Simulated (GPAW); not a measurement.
## Optical response of Na

Aim: the dielectric function of Na, and the optical constants that follow from it. The cell comes from an older database entry, whose edges can differ from later determinations, mostly by under a per cent.

Program: GPAW 26.7.0. Level of theory: DFT, PBE, plane-wave PAW (GPAW data sets), scalar-relativistic, RPA, optical limit. Results are calculated unless marked as measured.

The database entry behind the starting cell differs from later determinations by our own check (0.1 to 0.3 % short, probably kX units), so it need not match the best structure at ambient conditions.

**1. The starting structure**

Symmetry: Im-3m, No. 229, cubic system. Conventional cell: a = 4.282 Å, b = 4.282 Å, c = 4.282 Å, α = 90.00°, β = 90.00°, γ = 90.00°. Nearest to Na lie 8 Na at 3.71 Å.

**2. Ground state**

First the ground state: is it a metal or has it a gap?

This step: DFT, PBE, plane-wave PAW (GPAW data sets), scalar-relativistic, ground state (GPAW 26.7.0).

File gs.py:

```python
from ase import Atoms
from ase.dft.bandgap import bandgap
from gpaw import GPAW, PW, FermiDirac

atoms = Atoms(['Na'],
              cell=[[-2.141000000000, 2.141000000000, 2.141000000000],
                    [2.141000000000, -2.141000000000, 2.141000000000],
                    [2.141000000000, 2.141000000000, -2.141000000000]],
              scaled_positions=[[0.000000000000, 0.000000000000, 0.000000000000]],
              pbc=[True, True, True])
atoms.calc = GPAW(mode=PW(500), xc='PBE', kpts={'size': (7, 7, 7), 'gamma': True},
                  occupations=FermiDirac(0.05), maxiter=150, txt='gs.txt')
print('energy (eV)', atoms.get_potential_energy())
print('Fermi level (eV)', atoms.calc.get_fermi_level())
print('valence electrons', atoms.calc.get_number_of_electrons())
print('gap (eV)', bandgap(atoms.calc, output=None)[0])
print('direct gap (eV)', bandgap(atoms.calc, direct=True, output=None)[0])
atoms.calc.write('gs.gpw')
```

The run is started by

```bash
$ OMP_NUM_THREADS=1 python gs.py
```

Numbers of over 12 decimals in the logs are rounded to 6 here.

Log:

```text
__  _  _
 | _ |_)|_||  |
 |__||  | ||/\| - 26.7.0

Versions:
  Python: 3.12.14
  ASE:    3.29.0
  Numpy:  2.5.5
  Scipy:  1.18.1
  Libxc:  7.0.0

Input parameters:
  mode=PW(ecut=500.0),
  kpts=MonkhorstPack(size=(7, 7, 7), gamma=True),
  maxiter=150,
  occupations=Occupations(name='fermi-dirac', width=0.05, fixmagmom=False),
  xc=XC(name='PBE')

Diagonalizing LCAO Hamiltonian
Converting LCAO to pw mode

       Na

Atoms  # Å, Bohr magnetons
|   | symbol |        x |        y |        z |    initial magnetic moments |
| 0 |     Na | 0.000000 | 0.000000 | 0.000000 | ( 0.0000,  0.0000,  0.0000) |

Unit cell  # Å
| periodic |         x |         y |         z |  lengths |     angles |
|      yes | -2.141000 |  2.141000 |  2.141000 | 3.708321 | 109.471221 |
|      yes |  2.141000 | -2.141000 |  2.141000 | 3.708321 | 109.471221 |
|      yes |  2.141000 |  2.141000 | -2.141000 | 3.708321 | 109.471221 |

Number of symmetries: 48
Symmetry operations  # r_c * U_cc + t_c -> r_c
|    | kind |            matrix            |
|  0 |  σ   |  1, 1, 1,  0, 0,-1,  0,-1, 0 |
|  1 |  C4  |  1, 1, 1,  0, 0,-1, -1, 0, 0 |
|  2 |  C2  |  1, 1, 1,  0,-1, 0,  0, 0,-1 |
|  3 |  S6  |  1, 1, 1,  0,-1, 0, -1, 0, 0 |
|  4 |  S6  |  1, 1, 1, -1, 0, 0,  0, 0,-1 |
|  5 |  C4  |  1, 1, 1, -1, 0, 0,  0,-1, 0 |
|  6 |  E   |  1, 0, 0,  0, 1, 0,  0, 0, 1 |
|  7 |  σ   |  1, 0, 0,  0, 1, 0, -1,-1,-1 |
|  8 |  σ   |  1, 0, 0,  0, 0, 1,  0, 1, 0 |
|  9 |  C3  |  1, 0, 0,  0, 0, 1, -1,-1,-1 |
| 10 |  C3  |  1, 0, 0, -1,-1,-1,  0, 1, 0 |
| 11 |  σ   |  1, 0, 0, -1,-1,-1,  0, 0, 1 |
| 12 |  σ   |  0, 1, 0,  1, 0, 0,  0, 0, 1 |
| 13 |  C2  |  0, 1, 0,  1, 0, 0, -1,-1,-1 |
| 14 |  C3  |  0, 1, 0,  0, 0, 1,  1, 0, 0 |
| 15 |  S4  |  0, 1, 0,  0, 0, 1, -1,-1,-1 |
| 16 |  S4  |  0, 1, 0, -1,-1,-1,  1, 0, 0 |
| 17 |  C3  |  0, 1, 0, -1,-1,-1,  0, 0, 1 |
| 18 |  C3  |  0, 0, 1,  1, 0, 0,  0, 1, 0 |
| 19 |  S4  |  0, 0, 1,  1, 0, 0, -1,-1,-1 |
| 20 |  σ   |  0, 0, 1,  0, 1, 0,  1, 0, 0 |
| 21 |  C3  |  0, 0, 1,  0, 1, 0, -1,-1,-1 |
| 22 |  C2  |  0, 0, 1, -1,-1,-1,  1, 0, 0 |
| 23 |  S4  |  0, 0, 1, -1,-1,-1,  0, 1, 0 |
| 24 |  C4  |  0, 0,-1,  1, 1, 1,  0,-1, 0 |
| 25 |  σ   |  0, 0,-1,  1, 1, 1, -1, 0, 0 |
| 26 |  S6  |  0, 0,-1,  0,-1, 0,  1, 1, 1 |
| 27 |  C2  |  0, 0,-1,  0,-1, 0, -1, 0, 0 |
| 28 |  C4  |  0, 0,-1, -1, 0, 0,  1, 1, 1 |
| 29 |  S6  |  0, 0,-1, -1, 0, 0,  0,-1, 0 |
| 30 |  S6  |  0,-1, 0,  1, 1, 1,  0, 0,-1 |
| 31 |  C4  |  0,-1, 0,  1, 1, 1, -1, 0, 0 |
| 32 |  C4  |  0,-1, 0,  0, 0,-1,  1, 1, 1 |
| 33 |  S6  |  0,-1, 0,  0, 0,-1, -1, 0, 0 |
| 34 |  σ   |  0,-1, 0, -1, 0, 0,  1, 1, 1 |
| 35 |  C2  |  0,-1, 0, -1, 0, 0,  0, 0,-1 |
| 36 |  C2  | -1, 0, 0,  1, 1, 1,  0, 0,-1 |
| 37 |  S6  | -1, 0, 0,  1, 1, 1,  0,-1, 0 |
| 38 |  S6  | -1, 0, 0,  0, 0,-1,  1, 1, 1 |
| 39 |  C2  | -1, 0, 0,  0, 0,-1,  0,-1, 0 |
| 40 |  C2  | -1, 0, 0,  0,-1, 0,  1, 1, 1 |
| 41 |  i   | -1, 0, 0,  0,-1, 0,  0, 0,-1 |
| 42 |  S4  | -1,-1,-1,  1, 0, 0,  0, 1, 0 |
| 43 |  C3  | -1,-1,-1,  1, 0, 0,  0, 0, 1 |
| 44 |  C3  | -1,-1,-1,  0, 1, 0,  1, 0, 0 |
| 45 |  σ   | -1,-1,-1,  0, 1, 0,  0, 0, 1 |
| 46 |  S4  | -1,-1,-1,  0, 0, 1,  1, 0, 0 |
| 47 |  C2  | -1,-1,-1,  0, 0, 1,  0, 1, 0 |

BZ-sampling:
  Number of BZ points: 343
  Number of IBZ points: 20

  Monkhorst-Pack size: [7, 7, 7]
  Monkhorst-Pack shift: [0, 0, 0]

K-points  # in reciprocal-cell coordinates
|     |                                coordinates |     weight |
|   0 | (  0.00000000,   0.00000000,   0.00000000) | 0.00291545 |
|   1 | (  0.14285714,   0.00000000,   0.00000000) | 0.03498542 |
|   2 | (  0.14285714,   0.14285714,  -0.14285714) | 0.01749271 |
|   3 | (  0.28571429,   0.00000000,  -0.14285714) | 0.06997085 |
|   4 | (  0.28571429,   0.00000000,   0.00000000) | 0.03498542 |
|   5 | (  0.28571429,   0.14285714,  -0.14285714) | 0.06997085 |
|   6 | (  0.28571429,   0.28571429,  -0.28571429) | 0.01749271 |
|   7 | (  0.28571429,   0.28571429,   0.28571429) | 0.02332362 |
|   8 | (  0.42857143,  -0.14285714,  -0.14285714) | 0.02332362 |
|   9 | (  0.42857143,   0.00000000,  -0.14285714) | 0.13994169 |
| ... |                                            |            |
|  19 | (  0.42857143,   0.42857143,   0.42857143) | 0.02332362 |

Plane wave coefficients: 1004
Cutoff: 500.0 eV

Spin-components: 1 (collinear spins)
Bands:           7
Projectors:      5
Spin-degeneracy: 2
Datatype:        complex128

Parallelization:
  kpt:    1
  domain: 1
  band:   1

Density:
  Valence electrons: 7.0
  Components: 1
  Grid points: [20 20 20]
  Charge: 0.0  # |e|

Potential:
  Grid points: [20 20 20]

species:
  Na:
    name:    Sodium
    id:
    Z:       11.0
    valence: 7
    core:    4
    charge:  0.0  # [|e|]
    compensation charges:
      type: gauss
      rc: 0.37  # [Å]
      lmax: 2
    cutoffs:
      filter: 2.17  # [Å]
      core: 2.59  # [Å]
    projectors
    | kind |    occ | energy [eV] | rcut [Å] |
    |   3s |  1.000 |      -2.744 |    1.201 |
    |   2p |  6.000 |     -28.672 |    1.217 |
    |   3p |  0.000 |      -0.743 |    1.217 |
    |    s |        |      24.468 |    1.201 |
    |    d |        |       0.000 |    1.238 |

    Using partial waves for Na as LCAO basis

Reference energy: -4418.610498  # eV

eigensolver:
  PPCG
  Converge bands: occupied
  niter=2

density mixing:
  MSR1-Mixer
  Pratt-step length: 0.05
  Maximum mixing coefficient: 0.75
  Old densities: 10
  SVD Regularization: 0.005
  Good broyden scale: 1.0
  Trust region scale: 1.0
  Backstep threshold: 4.0
  History deletion threshold: 6.0
  Fourier metric: weight=20.0, sigma=0.015

occupation numbers:
  Fermi-Dirac:
    width: 0.0500  # eV

poisson solver:
  ecut: 4000.0  # eV

xc functional:
  name: PBE with 2 nearest neighbor stencil

convergence criteria:
- Maximum [total energy] change in last 3 cyles: 0.0005 eV / valence electron
- Maximum integral of absolute [dens]ity change: 0.0001 electrons / valence electron
- Maximum integral of absolute [eigenst]ate change: 4e-08 eV^2 / valence electron
maximum number of iterations: 150

SCF iterations
|iter     |      energy | eigst |  dens |
|iter:   1||   -1.326149 | -0.63 |       |
|iter:   2||   -1.325544 | -3.41 | -1.67 |
|iter:   3||   -1.321075 | -3.28 | -1.69 |
|iter:   4||   -1.321100 | -3.64 | -2.18 |
|iter:   5||   -1.321098c| -5.38 | -3.09 |
|iter:   6||   -1.321098c| -6.63 | -3.86 |
|iter:   7||   -1.321098c| -7.85c| -4.26c|

Converged in 7 steps
SCF loop duration: 1.380 s (0.197 s/step)
Energy contributions relative to reference atoms: (reference = -4418.610498)

Energy contributions:
  Kinetic:           1.053653
  Coulomb:          -0.965931
  Zero:             -0.031871
  External:          0.000000
  Xc:               -1.374490
  Entropy:          -0.004919
  Spinorbit:         0.000000
  ----------------------------
  Free energy:      -1.323558
  Extrapolated:     -1.321098

dipole moment: (-2.006308, -2.006308, -2.006308)  # |e|*Ang

Fermi level: 0.068
Eigenvalues  # (at kpt = [0.000, 0.000, 0.000])
| band index |      eig [eV] | occ [0-2] |
|          0 |       -24.851 |     2.000 |
|          1 |       -24.851 |     2.000 |
|          2 |       -24.851 |     2.000 |
|          3 |        -3.041 |     2.000 |
|          4 |        13.289 |     0.000 |
|          5 |        13.289 |     0.000 |
|          6 |        13.289 |     0.000 |

No gap
No difference between direct/indirect transitions

--- standard output ---
energy (eV) -1.321098
Fermi level (eV) 0.068265
valence electrons 7.0
gap (eV) 0.0
direct gap (eV) 0.0
```

Run time: 2.5 s. Hardware: 1 thread of Arm Neoverse V2, shared host; peak memory 0.12 GiB.

This step gave:

- energy: -1.321 eV
- Fermi energy: 0.06827 eV
- electrons: 7

There are states at the Fermi level within the smearing, so the occupations stay smeared and the carriers get a Drude term.

**3. Bands for the response**

At the fixed density, many empty bands are solved on the mesh of the response, since the spectrum sums over them.

This step: DFT, PBE, plane-wave PAW (GPAW data sets), scalar-relativistic, bands at fixed density (GPAW 26.7.0).

File nscf.py:

```python
from ase.dft.bandgap import bandgap
from gpaw import GPAW, FermiDirac

calc = GPAW('gs.gpw').fixed_density(kpts={'size': (14, 14, 14), 'gamma': True}, nbands=31, convergence={'bands': 25},
                                    occupations=FermiDirac(0.05), txt='nscf.txt')
print('gap (eV)', bandgap(calc, output=None)[0])
print('direct gap (eV)', bandgap(calc, direct=True, output=None)[0])
print('top band over the Fermi level (eV)', min(calc.get_eigenvalues(kpt=k)[24] for k in range(len(calc.get_ibz_k_points()))) - calc.get_fermi_level())
calc.write('full.gpw', mode='all')
```

The run is started by

```bash
$ OMP_NUM_THREADS=1 python nscf.py
```

Log:

```text
Diagonalizing LCAO Hamiltonian
Converting LCAO to pw mode
convergence criteria:
- Maximum integral of absolute [eigenst]ate change: 4e-08 eV^2 / valence electron
maximum number of iterations: 150

SCF iterations
|iter     |      energy | eigst |  dens |
|iter:   1||             | +3.72 |       |
|iter:   2||             | +1.96 |       |
|iter:   3||             | -0.84 |       |
|iter:   4||             | -2.44 |       |
|iter:   5||             | -4.01 |       |
|iter:   6||             | -4.82 |       |
|iter:   7||             | -5.32 |       |
|iter:   8||             | -5.79 |       |
|iter:   9||             | -6.29 |       |
|iter:  10||             | -6.53 |       |
|iter:  11||             | -6.90 |       |
|iter:  12||             | -7.15 |       |
|iter:  13||             | -7.62c|       |
SCF steps: 13
  __  _  _
 | _ |_)|_||  |
 |__||  | ||/\| - 26.7.0

Versions:
  Python: 3.12.14
  ASE:    3.29.0
  Numpy:  2.5.5
  Scipy:  1.18.1
  Libxc:  7.0.0

Input parameters:
  mode=PW(ecut=500.0),
  convergence={'bands': 25},
  gpts=array([20, 20, 20]),
  kpts=MonkhorstPack(size=(14, 14, 14), gamma=True),
  maxiter=150,
  nbands=31,
  occupations=Occupations(name='fermi-dirac', width=0.05, fixmagmom=False),
  parallel={},
  xc=XC(name='PBE')

--- standard output ---
gap (eV) 0.0
direct gap (eV) 0.0
top band over the Fermi level (eV) 32.332400
```

The job ended after 39 s (1 thread; peak memory 0.2 GiB).

**4. Dielectric function, RPA**

Transitions between filled and empty bands, summed over the zone, give the optical response, so mesh, band count and broadening shape it.

The induced potential is part of this response.

This step: DFT, PBE, plane-wave PAW (GPAW data sets), scalar-relativistic, RPA, optical limit (GPAW 26.7.0).

File df.py:

```python
from gpaw.response.df import DielectricFunction

df = DielectricFunction('full.gpw', frequencies={'type': 'nonlinear', 'domega0': 0.03, 'omega2': 8},
                        ecut=50,
                        eta=0.15,
                        nbands=25,
                        rate=0.05,
                        txt='df.txt')
for direction in ['x']:
    df.get_dielectric_function(xc='RPA', direction=direction, filename=f'df_{direction}.csv')
```

The run is started by

```bash
$ OMP_NUM_THREADS=1 python df.py
```

Log:

```text
Using integrator: PointIntegrator
NonLinearFrequencyDescriptor(from 0.000 to 64.253 eV, 496 points)
Nonperiodic BCs:  [False False False]
Using integrator: PointIntegrator
NonLinearFrequencyDescriptor(from 0.000 to 64.253 eV, 496 points)
Nonperiodic BCs:  [False False False]
Using integrator: PointIntegrator

Calculating chi0 body with:
    Ground state adapter containing:
    Number of spins: 1
    Number of kpoints: 2744
    Number of irreducible kpoints: 104
    Number of completely occupied states: 3
    Number of partially occupied states: 4

    Linear response parametrization:
    q_c: [0.0, 0.0, 0.0]
    Number of frequency points: 496
    Planewave cutoff: 50.0
    Number of bands: 25
    Number of planewaves: 43
    Broadening (eta): 0.15

Integrating chi0 body.

Symmetries of q_c:
    Direct symmetries (Uq -> q): 48
    Indirect symmetries (TUq -> q): 0
In total 48 allowed symmetries.

104 groups of equivalent kpoints. 96.209913% reduction.

Integral kind: spectral function

Calculating chi0 optical extensions with:
    Ground state adapter containing:
    Number of spins: 1
    Number of kpoints: 2744
    Number of irreducible kpoints: 104
    Number of completely occupied states: 3
    Number of partially occupied states: 4

    Linear response parametrization:
    Number of frequency points: 496
    Planewave cutoff: 50.0
    Number of bands: 25
    Number of planewaves: 43
    Broadening (eta): 0.15
Integrating chi0 head and wings.

Symmetries of q_c:
    Direct symmetries (Uq -> q): 48
    Indirect symmetries (TUq -> q): 0
In total 48 allowed symmetries.

104 groups of equivalent kpoints. 96.209913% reduction.

Integral kind: spectral function wings

Calculating drude chi0 with:
    Number of frequency points:496
    Plasma frequency decay rate: 0.05 eV

    Ground state adapter containing:
    Number of spins: 1
    Number of kpoints: 2744
    Number of irreducible kpoints: 104
    Number of completely occupied states: 3
    Number of partially occupied states: 4

Symmetries of q_c:
    Direct symmetries (Uq -> q): 48
    Indirect symmetries (TUq -> q): 0
In total 48 allowed symmetries.

104 groups of equivalent kpoints. 96.209913% reduction.

Integral kind: intraband
Plasma frequency:
[[6.49-0.j 0.  +0.j 0.  +0.j]
 [0.  +0.j 6.49-0.j 0.  -0.j]
 [0.  +0.j 0.  -0.j 6.49-0.j]]
```

It took 5.5 s on 1 thread; peak memory 0.21 GiB.

Numbers from this step:

- centre of weight of the strongest loss peak in the window: 6.385 eV

Some rows of df_x.csv (energy; Re and Im without local fields; Re and Im with them):

```text
0.000000, 16833.658788, -0.000000, 16833.658200, -0.000000
0.429336, -218.149388, 51.760683, -218.149978, 51.760681
0.878195, -52.972278, 6.174139, -52.972876, 6.174135
1.347938, -21.996577, 1.715802, -21.997198, 1.715789
1.840057, -11.320136, 0.682286, -11.320842, 0.682219
2.356191, -6.524529, 0.391750, -6.524627, 0.391606
2.898142, -3.945217, 0.185713, -3.945942, 0.185517
3.467895, -2.481256, 0.186816, -2.478902, 0.188403
4.067647, -1.505671, 0.074109, -1.506156, 0.074053
4.699832, -0.881840, 0.070727, -0.881652, 0.071852
5.367152, -0.425405, 0.038176, -0.425731, 0.038185
6.072622, -0.114440, 0.030108, -0.115001, 0.030761
6.819608, 0.127036, 0.031086, 0.127761, 0.031981
7.611886, 0.304492, 0.016242, 0.303983, 0.016764
8.453705, 0.440899, 0.015200, 0.440330, 0.016170
9.349861, 0.548998, 0.013658, 0.548588, 0.015085
10.305790, 0.634348, 0.012585, 0.634192, 0.014717
11.327680, 0.705410, 0.009784, 0.705255, 0.011455
12.422601, 0.761677, 0.007021, 0.760935, 0.008627
13.598673, 0.808378, 0.005847, 0.807339, 0.007395
```

Sum at mesh points, not converged in k. Im ε, E ∥ x against photon energy; read off at these points:

photon energy (eV), Im ε, E ∥ x and a bar:
```
      0.5         33 ##############################
      1.0          4 ####
      1.5          1 #
      2.0          1 
      2.5          0 
      3.0          0 
      3.5          0 
      4.0          0 
      4.5          0 
      5.0          0 
      5.5          0 
      6.0          0 
      6.5          0 
      7.0          0 
      7.5          0 
      8.0          0 
      8.5          0 
      9.0          0 
      9.5          0
```

Values under 1 per cm are given as 1; sum at mesh points, not converged in k. Absorption coefficient, E ∥ x against photon energy:

```csv
photon energy (eV),"absorption coefficient, E ∥ x (1/cm)"
0.5,6.5e5
1.0,6.5e5
1.5,6.4e5
2.0,6.2e5
2.5,6.0e5
3.0,5.8e5
3.5,5.5e5
4.0,5.1e5
4.5,4.6e5
5.0,4.1e5
5.5,3.3e5
6.0,2.3e5
6.5,44930
7.0,25578
7.5,12334
8.0,12976
8.5,9978
9.0,9423
9.5,8886
10.0,7190
10.5,7626
11.0,5795
11.5,7580
12.0,5834
12.5,6172
13.0,6002
13.5,5565
```

Sum at mesh points, not converged in k. Reflectivity at normal incidence, E ∥ x against photon energy; read off at these points:

```
photon energy (eV)  reflectivity at normal incidence, E ∥ x (%)
               0.5                                         97.0
               1.0                                         96.9
               1.5                                         96.9
               2.0                                         96.7
               2.5                                         96.3
               3.0                                         96.2
               3.5                                         93.7
               4.0                                         95.4
               4.5                                         92.1
               5.0                                         92.8
               5.5                                         90.3
               6.0                                         85.7
               6.5                                         44.3
               7.0                                         17.1
               7.5                                         9.47
               8.0                                         5.79
               8.5                                         3.95
               9.0                                         2.71
               9.5                                         2.02
              10.0                                         1.49
              10.5                                         1.17
              11.0                                        0.888
              11.5                                        0.708
              12.0                                        0.562
              12.5                                        0.451
              13.0                                        0.369
              13.5                                        0.298
```

Sum at mesh points, not converged in k. The Im ε, E ∥ x by photon energy; read off at these points:

```csv
photon energy (eV),without local fields,with local fields
0.5,33.1,33.1
1.0,4.19,4.19
1.5,1.25,1.25
2.0,0.541,0.541
2.5,0.302,0.302
3.0,0.172,0.171
3.5,0.172,0.174
4.0,0.0771,0.0771
4.5,0.0855,0.0851
5.0,0.0500,0.0506
5.5,0.0411,0.0409
6.0,0.0329,0.0337
6.5,0.0272,0.0275
7.0,0.0287,0.0299
7.5,0.0166,0.0172
8.0,0.0188,0.0196
8.5,0.0146,0.0155
9.0,0.0142,0.0148
9.5,0.0126,0.0139
```

The loss function −Im 1/ε at q → 0, E ∥ x has structure finer than the step of the table below, so its rows give means over 0.5 eV, whole bins alone (the curve runs from 0.305 to 14.0 eV). Peaks (eV: height): 6.39: 34.5.

Sum at mesh points, not converged in k. The loss function −Im 1/ε at q → 0, E ∥ x by energy loss; means over each step:

```csv
energy loss (eV),"loss function −Im 1/ε at q → 0, E ∥ x"
1.0,0.00251
1.5,0.00404
2.0,0.00625
2.5,0.00943
3.0,0.0138
3.5,0.0268
4.0,0.0315
4.5,0.0738
5.0,0.118
5.5,0.379
6.0,2.53
6.5,14.3
7.0,1.15
7.5,0.248
8.0,0.136
8.5,0.0808
9.0,0.0575
9.5,0.0450
10.0,0.0323
10.5,0.0281
11.0,0.0194
11.5,0.0208
12.0,0.0150
12.5,0.0144
13.0,0.0129
13.5,0.0112
```

At chosen wavelengths:

```csv
wavelength (nm),n,k,R (%),1/α
1064,0.24,5.461,96.9,16 nm
800,0.14,4.052,96.8,16 nm
450,0.05,2.119,96.4,17 nm
365,0.06,1.611,93.3,18 nm
308,0.03,1.250,95.4,20 nm
248,0.03,0.815,92.8,24 nm
193,0.15,0.098,55.3,157 nm
```

In reflection the computed colour is near white: x = 0.313, y = 0.329, luminous reflectivity 96 %.

**5. Outcome**

```
centre of weight of the strongest loss peak in the window, first axis : 6.38 eV
```

What this shows: At this level (PBE, RPA) Na is a metal. The mesh is too coarse to trust the carriers' weight, the reflectivity or the colour to better than tens of per cent. In reflection the computed colour is near white: x = 0.313, y = 0.329, luminous reflectivity 96 %. The carriers' damping of 0.05 eV is typed, not computed; it shapes the response at the lowest energies. GPAW's carrier term has the form −ωp²/(ω + i·rate)², which damps like twice the rate and fails at low energy, so the curves leave the lowest energies out. The sum runs over mesh points 0.15 Å⁻¹ apart with no interpolation, so peaks are partly noise of the mesh, and the Drude plasma energy, a sum over the Fermi surface, isn't converged.

[Machine, clock and banner lines and Python warnings are left out of the logs.]

[Logs are printed without paths, hosts, clocks, repeated set-up lines and the standing remarks that a program may print on its own settings, such as how far it seeks lower states.]

[Hosts, paths, dates, database ids (printed as entryN), source tags and the programs' standing remarks are cut or masked in the printed files.]
